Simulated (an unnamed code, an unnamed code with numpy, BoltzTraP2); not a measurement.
# Strain and the band edges of C (Diamond)

Wanted: volume and shear deformation potentials of C (Diamond), with elastic constants from the same runs.

Main program and level: unnamed code; DFT PBE, scalar-relativistic, plane waves, PAW.

Report form: the programs' logs are mostly left out.

## (1) The structure

It takes space group Fd-3m (No. 227, cubic). Conventional cell: a = 3.567 Å, b = 3.567 Å, c = 3.567 Å, α = 90.00°, β = 90.00°, γ = 90.00°. Nearest to C lie 4 C at 1.54 Å.

Structure file:

```cif
data_structure
_symmetry_space_group_name_H-M 'P 1'
_symmetry_Int_Tables_number 1
_cell_length_a 2.5221
_cell_length_b 2.5221
_cell_length_c 2.5221
_cell_angle_alpha 60.000
_cell_angle_beta 60.000
_cell_angle_gamma 60.000
_cell_volume 11.34
loop_
_atom_site_label
_atom_site_type_symbol
_atom_site_fract_x
_atom_site_fract_y
_atom_site_fract_z
_atom_site_occupancy
C1 C 0.50000 0.50000 0.50000 1
C2 C 0.75000 0.75000 0.75000 1
```

## (2) Run at the given cell

The cell keeps its given size, so that the results do not carry the functional's error in volume. Symmetry or small forces leave the ions in place.

File input.yaml:

```yaml
crystal:
  lattice:
    - [0.0, 1.78337, 1.78337]
    - [1.78337, 0.0, 1.78337]
    - [1.78337, 1.78337, 0.0]
  atoms:
    - { symbol: C, position: [0.5, 0.5, 0.5] }
    - { symbol: C, position: [0.75, 0.75, 0.75] }
kpoints:
  mp_grid: { grid: [12, 12, 12] }
hamiltonian:
  xc: pbe
scf:
  occupations: { method: gaussian, width: 0.02 }
output:
  forces: true
  stress: true
  eigenvalues: true
  populations: true
```

Run with:

```bash
dft run input.yaml --threads 4 --pin off --max-ram 9216MiB --backend cpu --events-out ev --progress --plain --runs-dir out
```

Run time: 0.46 s. Hardware: 4 threads of Arm Neoverse V1, shared host; peak memory 0.25 GiB; 0.89 s of CPU time.

This step gave:

```
free energy                         : -501.6156 eV
pressure                            : 1.782 GPa
energy per atom                     : -250.8078 eV
volume per atom                     : 5.672 Å³
VBM k                               : 0, 0, 0
CBM k                               : 0, 0.3333, 0.3333
gap on the ground-state mesh        : 4.160 eV
direct gap on the ground-state mesh : 5.594 eV
```

At this level the gap is 4.16 eV on the k-mesh of the self-consistent run, which can miss the band edges.

## (3) Effective masses

Central differences along 13 directions give the curvature at each extremum. Two step lengths are used, which the caption names.

input.yaml, the sections that differ from step 2:

```yaml
scf:
  occupations: { method: gaussian, width: 0.01 }
  n_extra_bands: 8
output:
  eigenvalues: true
  eigenstates:
    kpoints:
      - [0.0, 0.362899977, 0.362899977]
      - [0.0, 0.365170635, 0.365170635]
      - [0.002270657, 0.362899977, 0.365170635]
      - [0.002270657, 0.365170635, 0.362899977]
      - [0.001605597, 0.364505574, 0.366111172]
      - [-0.001605597, 0.364505574, 0.362899977]
      - [0.001605597, 0.366111172, 0.364505574]
      - [-0.001605597, 0.362899977, 0.364505574]
      [... 98 more points cut here ...]
checkpoint:
  read: start.run
  write: ck
  compress: false
  write_wavefunctions: false
  write_every: 100000
# crystal, kpoints, hamiltonian: as in step 2
```

It took 0.52 s on 4 threads; peak memory 0.23 GiB.

This step gave:

```
gap                             : 4.136 eV
least direct gap at the extrema : 5.594 eV
```

Principal masses from central differences at 0.008 and 0.03 1/Å; none where several bands meet, where no mass tensor could be fitted or where the gap at the point is too small for a parabola. Band extrema:

```
      band     point  k1      k2      k3  valleys in the zone  degeneracy  E - E_VBM (eV)  direct gap there (eV)  m1 (m_e)  m2 (m_e)  m3 (m_e)  DOS mass of one valley (m_e)  conductivity mass (m_e)  non-parabolicity (1/eV)
conduction  Γ-X 0.73   0  0.3629  0.3629                    6           1           4.136                  9.769     0.289     0.289      1.64                         0.516                    0.399                        -
   valence         Γ   0       0       0                    1           3               0                  5.594         -         -         -                             -                        -                        -
```

The refined gap is 4.136 eV, 24 meV under the value on the ground-state mesh, which misses an extremum. The valence top is threefold here, which spin–orbit coupling would split.

## (4) Strained cell: uniform, +0.5 %

Uniform scaling of the cell gives the volume potentials and the stiffness against it.

File input.yaml:

```yaml
crystal:
  lattice:
    - [0.0, 1.79228685, 1.79228685]
    - [1.79228685, 0.0, 1.79228685]
    - [1.79228685, 1.79228685, 0.0]
  atoms:
    - { symbol: C, position: [0.5, 0.5, 0.5] }
    - { symbol: C, position: [0.75, 0.75, 0.75] }
kpoints:
  mp_grid: { grid: [8, 8, 8] }
hamiltonian:
  xc: pbe
scf:
  occupations: { method: gaussian, width: 0.01 }
  n_extra_bands: 8
output:
  forces: true
  stress: true
  eigenvalues: true
  eigenstates:
    kpoints:
      - [0.0, 0.362899977, 0.362899977]
      - [0.362899977, 0.0, 0.362899977]
      - [0.362899977, 0.362899977, 0.0]
      - [0.0, 0.0, 0.0]
  write_potential: true
  volumetric_format: npy
```

Elapsed: 0.33 s, on 4 threads; peak memory 0.23 GiB.

A gap read on the k-mesh alone can miss the band edges.

From the run's Fermi level; bands 1 to 4 are filled. Levels at the listed points:

```
    k1      k2      k3  band 2 (eV)  band 3 (eV)  band 4 (eV)  band 5 (eV)  band 6 (eV)  band 7 (eV)
     0  0.3629  0.3629       -10.18       -7.606       -7.606        2.049        4.907        12.58
0.3629       0  0.3629       -10.18       -7.606       -7.606        2.049        4.907        12.58
0.3629  0.3629       0       -10.18       -7.606       -7.606        2.049        4.907        12.58
     0       0       0       -2.053       -2.053       -2.053        3.499        3.499        3.499
```

The pressure is -4.59 GPa.

## (5) Strained cell: uniform, -0.5 %

The opposite sign, so that central differences cancel the even orders.

Changes to input.yaml since step 4:

```diff
@@ -2,5 +2,5 @@
   lattice:
-    - [0.0, 1.79228685, 1.79228685]
-    - [1.79228685, 0.0, 1.79228685]
-    - [1.79228685, 1.79228685, 0.0]
+    - [0.0, 1.77445315, 1.77445315]
+    - [1.77445315, 0.0, 1.77445315]
+    - [1.77445315, 1.77445315, 0.0]
   atoms:
```

Elapsed: 0.3 s, on 4 threads; peak memory 0.23 GiB.

From the run's Fermi level; bands 1 to 4 are filled. Levels at the listed points:

```
    k1      k2      k3  band 2 (eV)  band 3 (eV)  band 4 (eV)  band 5 (eV)  band 6 (eV)  band 7 (eV)
     0  0.3629  0.3629       -10.32       -7.803       -7.803        2.083        4.967        12.92
0.3629       0  0.3629       -10.32       -7.803       -7.803        2.083        4.967        12.92
0.3629  0.3629       0       -10.32       -7.803       -7.803        2.083        4.967        12.92
     0       0       0       -2.087       -2.087       -2.087        3.549        3.549        3.549
```

The pressure is 8.59 GPa.

The run ends at a pressure of 8.59 GPa.

## (6) Strained cell: along z, +0.5 %

A stretch along z lowers the symmetry: it can split degenerate edges and shift valleys on the z axis against those on x and y.

Changes to input.yaml since step 5:

```diff
@@ -2,5 +2,5 @@
   lattice:
-    - [0.0, 1.77445315, 1.77445315]
-    - [1.77445315, 0.0, 1.77445315]
-    - [1.77445315, 1.77445315, 0.0]
+    - [0.0, 1.78337, 1.79228685]
+    - [1.78337, 0.0, 1.79228685]
+    - [1.78337, 1.78337, 0.0]
   atoms:
```

Elapsed: 0.41 s, on 4 threads; peak memory 0.24 GiB.

From the run's Fermi level; bands 1 to 4 are filled. Levels at the listed points:

```
    k1      k2      k3  band 2 (eV)  band 3 (eV)  band 4 (eV)  band 5 (eV)  band 6 (eV)  band 7 (eV)
     0  0.3629  0.3629       -10.18       -7.692        -7.68        2.028        4.909        12.63
0.3629       0  0.3629       -10.18       -7.692        -7.68        2.028        4.909        12.63
0.3629  0.3629       0       -10.28       -7.619       -7.619        2.146         4.99        12.68
     0       0       0       -2.107       -2.032       -2.032        3.502        3.502        3.564
```

The run ends at a pressure of -0.38 GPa.

## (7) Strained cell: along z, -0.5 %

The same strain reversed: the difference of the two runs gives the linear term.

Changes to input.yaml since step 6:

```diff
@@ -2,4 +2,4 @@
   lattice:
-    - [0.0, 1.78337, 1.79228685]
-    - [1.78337, 0.0, 1.79228685]
+    - [0.0, 1.78337, 1.77445315]
+    - [1.78337, 0.0, 1.77445315]
     - [1.78337, 1.78337, 0.0]
```

It took 0.41 s on 4 threads; peak memory 0.24 GiB.

From the run's Fermi level; bands 1 to 4 are filled. Levels at the listed points:

```
    k1      k2      k3  band 2 (eV)  band 3 (eV)  band 4 (eV)  band 5 (eV)  band 6 (eV)  band 7 (eV)
     0  0.3629  0.3629       -10.29       -7.705       -7.692        2.126        4.991        12.74
0.3629       0  0.3629       -10.29       -7.705       -7.692        2.126        4.991        12.74
0.3629  0.3629       0       -10.19       -7.767       -7.767        2.007        4.909        12.83
     0       0       0       -2.086       -2.086        -2.01        3.506        3.568        3.568
```

The run ends at a pressure of 4.02 GPa.

## (8) Strained cell: shear along [111], +0.5 %

A shear along [111] gives the trigonal potential and C44. The ions follow it, since the sublattices can shift against each other.

The cell differs from the one that the last finished run ended in (a 2.516 → 2.535 Å, b 2.516 → 2.535 Å, c 2.522 → 2.535 Å, α 59.9 → 59.3°, β 59.9 → 59.3°, γ 60.2 → 59.3°).

input.yaml, the sections that differ from step 7:

```yaml
crystal:
  lattice:
    - [0.0178337, 1.79228685, 1.79228685]
    - [1.79228685, 0.0178337, 1.79228685]
    - [1.79228685, 1.79228685, 0.0178337]
  atoms:
    - { symbol: C, position: [0.5, 0.5, 0.5] }
    - { symbol: C, position: [0.75, 0.75, 0.75] }
relax:
  adjacent_minimum: "off"
  f_tol: 0.002
  max_steps: 30
# kpoints, hamiltonian, scf, output: as in step 7
```

Wall time 1 s (4 threads); peak memory 0.25 GiB.

From the run's Fermi level; bands 1 to 4 are filled. Levels at the listed points:

```
    k1      k2      k3  band 2 (eV)  band 3 (eV)  band 4 (eV)  band 5 (eV)  band 6 (eV)  band 7 (eV)
     0  0.3629  0.3629       -10.25       -7.801       -7.606        2.056        4.951        12.73
0.3629       0  0.3629       -10.25       -7.801       -7.606        2.056        4.951        12.73
0.3629  0.3629       0       -10.25       -7.801       -7.606        2.056        4.951        12.73
     0       0       0       -2.101       -2.058       -2.058        3.223        3.667        3.667
```

## (9) Strained cell: shear along [111], -0.5 %

The cell differs from the one that the last finished run ended in (a 2.535 → 2.510 Å, b 2.535 → 2.510 Å, c 2.535 → 2.510 Å, α 59.3 → 60.7°, β 59.3 → 60.7°, γ 59.3 → 60.7°).

Changes to input.yaml since step 8:

```diff
@@ -2,5 +2,5 @@
   lattice:
-    - [0.0178337, 1.79228685, 1.79228685]
-    - [1.79228685, 0.0178337, 1.79228685]
-    - [1.79228685, 1.79228685, 0.0178337]
+    - [-0.0178337, 1.77445315, 1.77445315]
+    - [1.77445315, -0.0178337, 1.77445315]
+    - [1.77445315, 1.77445315, -0.0178337]
   atoms:
```

The job ended after 0.94 s (4 threads; peak memory 0.25 GiB).

From the run's Fermi level; bands 1 to 4 are filled. Levels at the listed points:

```
    k1      k2      k3  band 2 (eV)  band 3 (eV)  band 4 (eV)  band 5 (eV)  band 6 (eV)  band 7 (eV)
     0  0.3629  0.3629       -10.25       -7.812       -7.607        2.049        4.946        12.73
0.3629       0  0.3629       -10.25       -7.812       -7.607        2.049        4.946        12.73
0.3629  0.3629       0       -10.25       -7.812       -7.607        2.049        4.946        12.73
     0       0       0        -2.09        -2.09       -2.051        3.379        3.379         3.78
```

## (10) Deformation potentials

Levels of different cells share no zero. Differences between bands need none; single edges are taken against the potential at the nuclei.

This step: DFT PBE, scalar-relativistic, plane waves, PAW (unnamed code with numpy post-processing).

Numbers from this step:

* bulk modulus: 439.3 GPa
* conduction volume potential: -0.75 eV, from the electrostatic potential at the nuclei
* valence volume potential: 1.51 eV, from the electrostatic potential at the nuclei
* C11: 1060 GPa
* C12: 128.9 GPa
* C44: 562.1 GPa
* shear deformation potential b: -5.02 eV (Bir-Pikus, valence band at Γ)
* shear deformation potential d: -1.574 eV (Bir-Pikus, valence band at Γ)
* Ξu of the Δ valleys: 23.69 eV, Herring-Vogt Xi_u of that conduction valley
* effective acoustic potentials: 14.59, 7.73 eV, electrons and holes, as the scattering model takes them: the volume part, with a shear part where a uniaxial potential or b and d were obtained; below cubic symmetry the r.m.s. over the strain directions that were run, each counted once
* volume deformation potential of the gap: -2.259 eV, dE_gap/dlnV
* pressure coefficient of the gap: 5.1 meV/GPa

Central differences at +-0.005; hydro per unit volume strain; trig: xy = yz = xz; mean over a degenerate set; potential at the nuclei: smooth potential under a Gaussian of 0.2 Å, mean over atoms; neither reference gives absolute potentials. Deformation, by row:

```
strain        band     point  kx (Å⁻¹)  ky (Å⁻¹)  kz (Å⁻¹)  dE/d(strain), from the electrostatic potential at the nuclei (eV)  the same from the deepest semicore band (eV)  lowest branch less the mean (eV)  highest branch less the mean (eV)
 hydro  conduction  Γ-X 0.73     1.279         0         0                                                              -0.75                                             -                                 -                                  -
 hydro     valence         Γ         0         0         0                                                               1.51                                             -                                 0                                  0
    zz  conduction  Γ-X 0.73     1.279         0         0                                                             -8.641                                             -                                 -                                  -
    zz  conduction  Γ-X 0.73         0         0     1.279                                                              15.05                                             -                                 -                                  -
    zz     valence         Γ         0         0         0                                                              1.515                                             -                            -10.04                               5.02
  trig  conduction  Γ-X 0.73     1.279         0         0                                                              0.081                                             -                                 -                                  -
  trig     valence         Γ         0         0         0                                                             -0.096                                             -                            -5.452                              2.726
```

One per cent more volume, by uniform scaling, moves the gap of 4.14 eV by -23 meV.

## (11) Results

- bulk modulus: 439.3 GPa
- conduction volume potential: -0.75 eV, from the electrostatic potential at the nuclei
- valence volume potential: 1.51 eV, from the electrostatic potential at the nuclei
- C11: 1060 GPa
- C12: 128.9 GPa
- C44: 562.1 GPa
- shear deformation potential b: -5.02 eV (Bir-Pikus, valence band at Γ)
- shear deformation potential d: -1.574 eV (Bir-Pikus, valence band at Γ)
- Ξu of the Δ valleys: 23.69 eV, Herring-Vogt Xi_u of that conduction valley
- effective acoustic potentials: 14.59, 7.73 eV, electrons and holes, as the scattering model takes them: the volume part, with a shear part where a uniaxial potential or b and d were obtained; below cubic symmetry the r.m.s. over the strain directions that were run, each counted once
- volume deformation potential of the gap: -2.259 eV, dE_gap/dlnV
- pressure coefficient of the gap: 5.1 meV/GPa

What this shows: The gap changes by -2.26 eV per unit of uniform volume strain, and by 5 meV per GPa of hydrostatic pressure. Uniform shrinking of the cell opens the gap. A stretch along a cube axis splits the equivalent conduction valleys, which repopulates them and changes the conductivity mass. Differences between bands need no reference. Shifts of a single edge depend on the reference, and the one used here is not absolute. The cell is held at the given size, where this functional leaves a pressure of 1.8 GPa; gaps, masses and elastic constants belong to that cell. Without spin–orbit coupling the valence top is threefold; the coupling would split off one band and change the heavy-hole masses.

[Launcher and loader lines and one remark on files are left out of these logs.]

[Logs are printed without paths, hosts, clocks, repeated set-up lines and the standing remarks that a program may print on its own settings, such as how far it seeks lower states.]

[Hosts, paths, dates, database ids (printed as entryN), source tags and the programs' standing remarks are cut or masked in the printed files.]
